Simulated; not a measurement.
# SrAl2 with a Sr vacancy: spectral function in the small cell's zone, part 3 of 3

Aim: the bands of SrAl2 with a Sr vacancy unfolded onto the small cell's zone, to see what the defect does to them.

DFT, r2SCAN, plane-wave PAW, default files, scalar-relativistic.

So far. Step 2 (The host crystal): At the Fermi level the DOS is 2.70 states/eV a cell.

## (4) Effective bands (continued)

The DOS has structure finer than the step of the table below, so its rows give means over 1 eV, whole bins alone (the curve runs from -19.9 to 3.58 eV). Peaks (eV: height): total -18.0: 90.9, -17.8: 90.4, -1.0: 19.1, 3.3: 21.4; Al 3p -2.2: 10.3, -1.8: 12.3, -1.0: 16.3, 0.0: 12.1; Al 3s -8.0: 3.26, -7.4: 5.82, -6.2: 4.44, -3.4: 6.71; Sr 4d* 0.9: 2.99, 2.9: 11.3, 3.3: 12.2; Sr 5s 2.1: 1.51, 2.6: 2.13, 2.9: 2.21, 3.4: 1.84.

* holds the states left over by the projection beside any projected weight of its own. DOS against E, zero at the Fermi level; means over each step; values in states/eV/cell:

```
E (eV)   total   Al 3p  Al 3s  Sr 4d*   Sr 5s    Sr 5p   Sr 4p
   -19  1.4e-4       0      0       0       0        0  1.4e-4
   -18    42.0   0.800  0.110       0  0.0811        0    41.0
   -17  0.0138  9.1e-5      0       0  3.1e-6        0  0.0137
   -16       0       0      0       0       0        0       0
   -15       0       0      0       0       0        0       0
   -14       0       0      0       0       0        0       0
   -13       0       0      0       0       0        0       0
   -12       0       0      0       0       0        0       0
   -11       0       0      0       0       0        0       0
   -10       0       0      0       0       0        0       0
    -9   0.304  0.0214  0.190  5.8e-4  0.0906  0.00151       0
    -8    4.22    1.09   2.48  0.0130   0.564   0.0791       0
    -7    4.61    1.92   2.44  0.0247   0.126    0.102       0
    -6    5.19    2.85   2.07  0.0397   0.179   0.0536       0
    -5    1.74    1.04  0.604  0.0192  0.0654   0.0132       0
    -4    10.5    5.61   3.82   0.171   0.672    0.188       0
    -3    6.25    2.98   2.87   0.204   0.115   0.0767       0
    -2    10.3    8.43  0.968   0.304   0.484    0.134       0
    -1    12.4    10.3  0.913   0.797   0.277    0.135       0
     0    11.3    7.97   1.60    1.46   0.263   0.0643       0
     1    8.72    5.18   1.18    1.92   0.400   0.0358       0
     2    10.7    3.72   1.97    3.79    1.21   0.0186       0
     3    18.3    4.65   2.08    9.82    1.67   0.0227       0
```

Simulated valence spectra by photon energy, shown to 13 eV, since a deeper line would dwarf them at some energies; the 100 % can be that line's tail at the edge; this run's widths, added to any smearing of the DOS itself: Gaussian 0.35 eV, Lorentzian 0.1 eV plus 0.08 an eV of depth. Intensity against binding energy, zero at the Fermi level; values in % of the maximum within 13 eV:

```
binding energy (eV)  21.2 eV  100 eV  1486.7 eV  8047.8 eV  9251.7 eV
               -1.0     1.91    2.40       3.91       3.54       3.44
               -0.5     4.85    4.99       5.75       4.99       4.89
                0.0     68.7    53.2       39.6       30.8       30.7
                0.5     86.6    78.0       50.6       38.2       38.0
                1.0     75.6    96.5       47.9       33.6       33.5
                1.5     46.2    79.3       39.2       30.8       30.9
                2.0     38.9    76.6       43.9       40.1       40.6
                2.5     24.0    43.4       34.3       33.6       33.9
                3.0     36.6    54.6       60.9       60.1       60.0
                3.5     55.7    91.1       99.0       98.7       98.7
                4.0     37.9    71.6       74.3       78.3       78.9
                4.5     20.0    41.2       43.7       47.5       48.0
                5.0     10.7    22.2       25.9       26.4       26.4
                5.5     13.0    27.6       31.8       31.8       31.7
                6.0     18.1    38.7       44.1       44.7       44.6
                6.5     19.7    41.3       49.2       50.1       50.0
                7.0     19.6    38.9       51.0       52.6       52.5
                7.5     22.7    43.2       60.7       64.9       65.0
                8.0     16.8    31.3       49.2       54.9       55.2
                8.5     9.42    17.3       32.6       36.7       36.8
                9.0     4.16    7.97       20.4       21.6       21.4
                9.5     2.08    4.38       16.4       16.3       15.8
               10.0     1.30    3.05       15.9       15.3       14.8
               10.5    0.913    2.44       16.8       15.9       15.2
               11.0    0.688    2.14       18.4       17.2       16.5
               11.5        -    2.01       20.8       19.3       18.5
               12.0        -    2.00       24.0       22.2       21.2
               12.5        -    2.09       28.2       26.0       24.8
```

Maxima picked by a test of local sharpness, so broad peaks and shoulders can be missing; peaks within 0.45 eV of a curve's cut are left out. Valence peaks, by row:

```
photon energy (eV)  binding energy (eV)  height (% of the maximum within 13 eV)  main shell  its share (%)
              21.2                 7.45                                   22.79       Al 3s          83.05
              21.2                  6.3                                   20.77       Al 3s          74.41
              21.2                  3.5                                   55.97       Al 3s          58.81
              21.2                 1.05                                   76.37      Sr 4d*           75.9
              21.2                 0.25                                     100      Sr 4d*          80.47
               100                17.95                                   67.62       Sr 4p          95.53
               100                 7.45                                   43.56       Al 3s          68.13
               100                  6.3                                   44.04       Al 3s          55.01
               100                  3.6                                   92.62       Al 3s          55.24
               100                  1.8                                   80.47       Al 3p          82.82
               100                  1.1                                     100       Al 3p          85.57
               100                 0.35                                   80.34       Al 3p          73.77
              1487                17.95                                    1306       Sr 4p          99.87
              1487                  7.5                                   60.83       Al 3s          78.71
              1487                  6.3                                   50.77       Al 3s          77.02
              1487                 3.55                                     100       Al 3s          83.38
              1487                    2                                   44.01       Al 3s          49.73
              1487                  1.1                                    49.3       Al 3s          40.59
              1487                 0.25                                   57.76       Al 3s          54.26
              8048                17.95                                    1200       Sr 4p          99.85
              8048                 7.55                                    65.1       Al 3s          76.51
              8048                  6.3                                   51.67       Al 3s           79.3
              8048                 3.55                                     100       Al 3s          87.37
              8048                  2.1                                    40.7       Al 3s           57.7
              8048                  1.1                                   34.76       Al 3s          60.33
              8048                 0.25                                   44.95       Al 3s          73.07
              9252                17.95                                    1143       Sr 4p          99.83
              9252                 7.55                                   65.25       Al 3s          76.16
              9252                  6.3                                    51.6       Al 3s          79.23
              9252                 3.55                                     100       Al 3s          87.17
              9252                  2.1                                   41.23       Al 3s          56.83
              9252                  1.1                                   34.66       Al 3s          60.36
              9252                 0.25                                    44.8       Al 3s          73.14
```

The intensity has structure finer than the step of the table below, so its rows give means over 0.5 eV, whole bins alone (the curve runs from -19.9 to 1.38 eV). Peaks (eV: height): Al K-beta -3.62: 49.5, -1.12: 99.9; Al L2,3 -7.53: 55.7, -3.52: 100.0, -0.23: 39.3.

Shapes are the site's partial DOS without matrix elements, which overweights lines from ligand s bands. Intensity against emission energy less the core level's binding energy, zero at the Fermi level; means over each step; values in % of the unpolarised maximum:

```
emission energy less the core level's binding energy (eV)  Al K-beta  Al L2,3
                                                    -19.5      0.974    0.321
                                                    -19.0       1.53    0.500
                                                    -18.5       2.35    0.827
                                                    -18.0       2.84     1.05
                                                    -17.5       2.36    0.816
                                                    -17.0       1.58    0.531
                                                    -16.5       1.06    0.394
                                                    -16.0      0.790    0.344
                                                    -15.5      0.653    0.332
                                                    -15.0      0.586    0.343
                                                    -14.5      0.560    0.369
                                                    -14.0      0.561    0.408
                                                    -13.5      0.583    0.462
                                                    -13.0      0.624    0.534
                                                    -12.5      0.686    0.631
                                                    -12.0      0.772    0.764
                                                    -11.5      0.891    0.951
                                                    -11.0       1.06     1.23
                                                    -10.5       1.30     1.67
                                                    -10.0       1.67     2.45
                                                     -9.5       2.30     4.14
                                                     -9.0       3.56     9.09
                                                     -8.5       6.25     22.1
                                                     -8.0       11.0     40.4
                                                     -7.5       16.1     53.7
                                                     -7.0       18.8     44.5
                                                     -6.5       22.5     42.4
                                                     -6.0       22.8     37.1
                                                     -5.5       19.5     24.4
                                                     -5.0       19.4     18.1
                                                     -4.5       29.8     33.4
                                                     -4.0       43.8     65.5
                                                     -3.5       47.4     94.0
                                                     -3.0       38.4     55.6
                                                     -2.5       47.7     22.9
                                                     -2.0       75.6     23.6
                                                     -1.5       90.0     18.0
                                                     -1.0       95.3     20.8
                                                     -0.5       77.3     28.6
                                                      0.0       48.1     23.2
                                                      0.5       14.3     1.27
                                                      1.0       6.17    0.696
```

Shapes are the site's partial DOS without matrix elements, which overweights lines from ligand s bands. Emission peaks, by row:

```
     line  energy (eV)  height (%)
Al K-beta        -6.25       24.13
Al K-beta        -3.65       49.57
Al K-beta         -1.1         100
  Al L2,3         -7.5       55.91
  Al L2,3         -6.3       45.29
  Al L2,3        -3.55         100
  Al L2,3        -2.15       25.15
  Al L2,3        -1.15       23.41
  Al L2,3         -0.2       39.31
```

The broadened DOS, unweighted empty DOS by E, zero at the Fermi level; read off at these points:

E (eV), broadened DOS, unweighted empty DOS (states/eV/cell) and a bar:
```
    -0.93        0.0 
    -0.82        0.0 
    -0.72        0.0 
    -0.62        0.0 
    -0.53        0.1 
    -0.42        0.3 
    -0.33        0.8 #
    -0.23        1.7 ###
    -0.12        3.0 #####
    -0.03        4.7 #######
     0.17        7.5 ############
     0.28        8.3 #############
     0.38        8.7 ##############
     0.47        8.9 ##############
     0.57        9.2 ###############
     0.68        9.7 ################
     0.78       10.2 ################
     0.88       10.3 ################
     0.97        9.8 ################
     1.07        8.9 ##############
     1.18        8.0 #############
     1.27        7.4 ############
     1.38        7.4 ############
     1.48        7.6 ############
     1.57        8.1 #############
     1.68        8.7 ##############
     1.77        9.4 ###############
     1.88       10.2 ################
     2.08       11.6 ###################
     2.17       12.1 ###################
     2.27       12.7 ####################
     2.38       13.6 ######################
     2.48       14.8 ########################
     2.58       16.3 ##########################
     2.67       17.5 ############################
     2.77       18.4 #############################
     2.88       18.7 ##############################
     2.98       18.6 ##############################
```

The spectra weight each projected shell by its atomic cross section (Dirac–Hartree–Slater) and angular factor, for linear light with the analyser at 0° from the polarisation. Broadening, on top of any smearing of the DOS itself: a Gaussian of 0.35 eV and a Lorentzian of 0.1 eV plus 0.08 times the binding energy (full widths), Fermi edge at 20 K. Curves are cut 10 eV under the photon energy, above any shell that the free atom's threshold puts out of reach, or at the lower edge of the window: 11.2 eV at 21.2 eV, 19.9 eV at 100 eV, 19.9 eV at 1486.7 eV, 19.9 eV at 8047.8 eV and 19.9 eV at 9251.7 eV. A star in tables and legends marks shells that hold the states left over by the projection (2.2 % of the filled ones), a stand-in for orbitals that the files don't project on. Dipole terms alone, which is rough above 3 keV; no background, satellites or final-state effects.

How the area divides among the shells (%):

```
 shell  21.2 eV  100 eV  1486.7 eV  8047.8 eV  9251.7 eV
 Al 3s     39.0    30.0        8.7        9.8       10.2
 Al 3p      9.9    43.9        1.4        0.2        0.2
 Sr 5s      1.2     1.0        0.6        1.9        2.2
 Sr 4p      0.0    24.6       88.6       87.9       87.3
Sr 4d*     49.0     0.5        0.6        0.1        0.1
```

States with weight above 0.08 nearest the zero at Γ of the zone, within the window kept, -8.7 to 3.9 eV (levels that the program groups as degenerate share a row):

```
E (eV)  weight, total
 -8.73           0.99
 -3.50           1.00
 -2.64           1.17
 -2.35           1.85
 -1.82           2.86
 -1.11           1.91
  1.67           0.95
  2.20           0.10
  3.20           1.08
```

States with weight above 0.08 nearest the zero at X of the zone, within the window kept, -8.7 to 3.9 eV (levels that the program groups as degenerate share a row):

```
E (eV)  weight, total
 -2.35           0.38
 -2.04           0.32
  0.68           0.33
  0.86           1.00
  1.21           0.66
  1.48           1.00
  1.50           0.33
  1.63           0.98
  1.77           0.98
  2.20           0.64
```

The largest force component on a free atom is 0.027 eV/Å, so the atoms are at rest for these settings too. At the Fermi level the DOS is 15.84 states/eV a cell, and on the broadened curves Al 3p holds 70 % of the total there.

## (5) Another try

In this try the input is made faulty on purpose, to show what that does.

This step: DFT, r2SCAN, plane-wave PAW, default files, scalar-relativistic; changed: magnetization = {"spin_polarized": true, "spin_orbit": true}, hamiltonian.pseudopotentials = {"kind": "nc"}, scf.max_iter = 80.

Contents of input.yaml:

```yaml
crystal:
  lattice:
    - [8.2574939318, 0.0, 0.0]
    - [0.0, 8.2574939318, 0.0]
    - [0.0, 0.0, 8.2574939318]
  atoms:
    - { symbol: Sr, position: [0.7348475081, 0.7651524919, 0.7651524919] }
    - { symbol: Sr, position: [0.2651524919, 0.2348475081, 0.7651524919] }
    - { symbol: Sr, position: [0.2651524919, 0.7651524919, 0.2348475081] }
    - { symbol: Sr, position: [0.7348475081, 0.2348475081, 0.2348475081] }
    - { symbol: Sr, position: [0.5, 0.5, 0.5] }
    - { symbol: Sr, position: [0.0, 0.0, 0.5] }
    - { symbol: Sr, position: [0.0, 0.5, 0.0] }
    - { symbol: Al, position: [0.3731267657, 0.3781053832, 0.1268732343] }
    - { symbol: Al, position: [0.8781053832, 0.8731267657, 0.1268732343] }
    - { symbol: Al, position: [0.8756220017, 0.3756220017, 0.6243779983] }
    - { symbol: Al, position: [0.3731267657, 0.8731267657, 0.6218946168] }
    - { symbol: Al, position: [0.3731267657, 0.1268732343, 0.3781053832] }
    - { symbol: Al, position: [0.8756220017, 0.6243779983, 0.3756220017] }
    - { symbol: Al, position: [0.8781053832, 0.1268732343, 0.8731267657] }
    - { symbol: Al, position: [0.3731267657, 0.6218946168, 0.8731267657] }
    - { symbol: Al, position: [0.1243779983, 0.3756220017, 0.3756220017] }
    - { symbol: Al, position: [0.6268732343, 0.8731267657, 0.3781053832] }
    - { symbol: Al, position: [0.6268732343, 0.3781053832, 0.8731267657] }
    - { symbol: Al, position: [0.1218946168, 0.8731267657, 0.8731267657] }
    - { symbol: Al, position: [0.1218946168, 0.1268732343, 0.1268732343] }
    - { symbol: Al, position: [0.6268732343, 0.6218946168, 0.1268732343] }
    - { symbol: Al, position: [0.6268732343, 0.1268732343, 0.6218946168] }
    - { symbol: Al, position: [0.1243779983, 0.6243779983, 0.6243779983] }
kpoints:
  mp_grid: { grid: [4, 4, 4] }
scf:
  occupations: { method: fermi_dirac, width: 0.05 }
  n_extra_bands: 28
  max_iter: 80
hamiltonian:
  xc: r2scan
  pseudopotentials: { kind: nc }
output:
  forces: true
  stress: true
  eigenstates:
    kpoints:
      - [0.0, 0.0, 0.0]
      - [0.0, 0.25, 0.0]
      - [0.0, 0.5, 0.0]
      - [0.0, -0.25, 0.0]
      - [0.125, 0.0, 0.125]
      - [0.25, 0.0, 0.25]
      # [... 10 more points ...]
      - [0.5, 0.0, 0.0]
      - [0.25, 0.0, 0.0]
    e_range: [-9.0, 4.0]
    unfold: { supercell_matrix: [[-1, 1, 1], [1, -1, 1], [1, 1, -1]] }
magnetization:
  spin_polarized: true
  spin_orbit: true
```

Launch:

```sh
dft run input.yaml --threads 4 --pin off --max-ram 12288MiB --backend cpu --events-out ev --progress --plain --runs-dir out
```

Numbers of over 12 decimals in the logs are rounded to 6 here.

What it wrote:

```text
Error: 2 input errors — fix all and re-run
  1. inconsistent input (magnetization.spin_orbit, magnetization.noncollinear): true requires noncollinear: true — spin–orbit coupling acts on 2-spinor wavefunctions; set both flags
  2. inconsistent input (magnetization.spin_orbit, hamiltonian.pseudopotentials.kind): true requires a fully-relativistic hamiltonian.pseudopotentials.kind (nc_fr or paw_fr), or kind: all_electron without datasets and paw, which then solves Dirac's equation on LAPW. paw_fr resolves this project's PAW files (source: dft) by j as it reads them
```

Wall time 0.02 s (4 threads of Intel Xeon 6975P-C (Granite Rapids), shared host); peak memory 0.043 GiB.

The program refused the input before any cycle.

The program's message: “Error: 2 input errors — fix all and re-run”

The change that led to it: magnetization and hamiltonian.pseudopotentials = {"kind": "nc"}.

## (6) What came out

```
least gap of the main run, on its meshes and path                                                       : under 0.05 eV or none
weight of the stored levels near the edges (6 eV each way at most) held by levels of under half a state : 38 %, in 22.8 levels a point
strongest listed peak within 13 eV of the zero, at 1486.7 eV                                            : 3.5 eV binding, mostly Al 3s
strongest listed peak within 13 eV of the zero, at 21.2 eV                                              : 0.2 eV binding, mostly Sr 4d*
```

**Reading.** In SrAl2 with a Sr vacancy, 44 % of the unfolded weight of the stored levels near the edges (6 eV each way at most) lies in levels of weight 0.8 or more, which follow one band of the small cell, and 38 % in levels under 0.5 (counting the strongest levels, 40 or so a point); close or degenerate levels can share a band's weight without a visible splitting, and the cell has no clear gap on its mesh. At 21.2 eV the valence spectrum has its highest listed peaks within 10.8 eV at 0.2 eV (Sr 4d*), 1.1 eV (Sr 4d*) and 3.5 eV (Al 3s). At 1486.7 eV the valence spectrum has its highest listed peaks within 13 eV at 0.2 eV (Al 3s), 1.1 eV (mixed, Al 3s leading), 3.5 eV (Al 3s), 6.3 eV (Al 3s) and 7.5 eV (Al 3s), and the deeper Sr 4p line at 17.9 eV is higher still (without the spin–orbit splitting that a measurement shows). The shell named is the one with most of the intensity, cross sections included, not always the one with most states there. The structure comes from a computed Materials Project entry, not from a measurement. Point labels of the unfolded spectra are those of the small cell's ideal zone; band tables of other cells use their own zones, and a strained cell shifts the points a little. One cell of 23 atoms and one direction of each star were sampled; over many such cells the split levels would merge into broadened bands.

[Logs are printed without paths, hosts, clocks, repeated set-up lines and the standing remarks that a program may print on its own settings, such as how far it seeks lower states.]

[Hosts, paths, dates, database ids (printed as entryN), source tags and the programs' standing remarks are cut or masked in the printed files.]

[Maps of the electrostatic potential energy from the program leave out the sawtooth potential of an applied field or a dipole correction, so their vacuum need not be flat; work functions include it.]
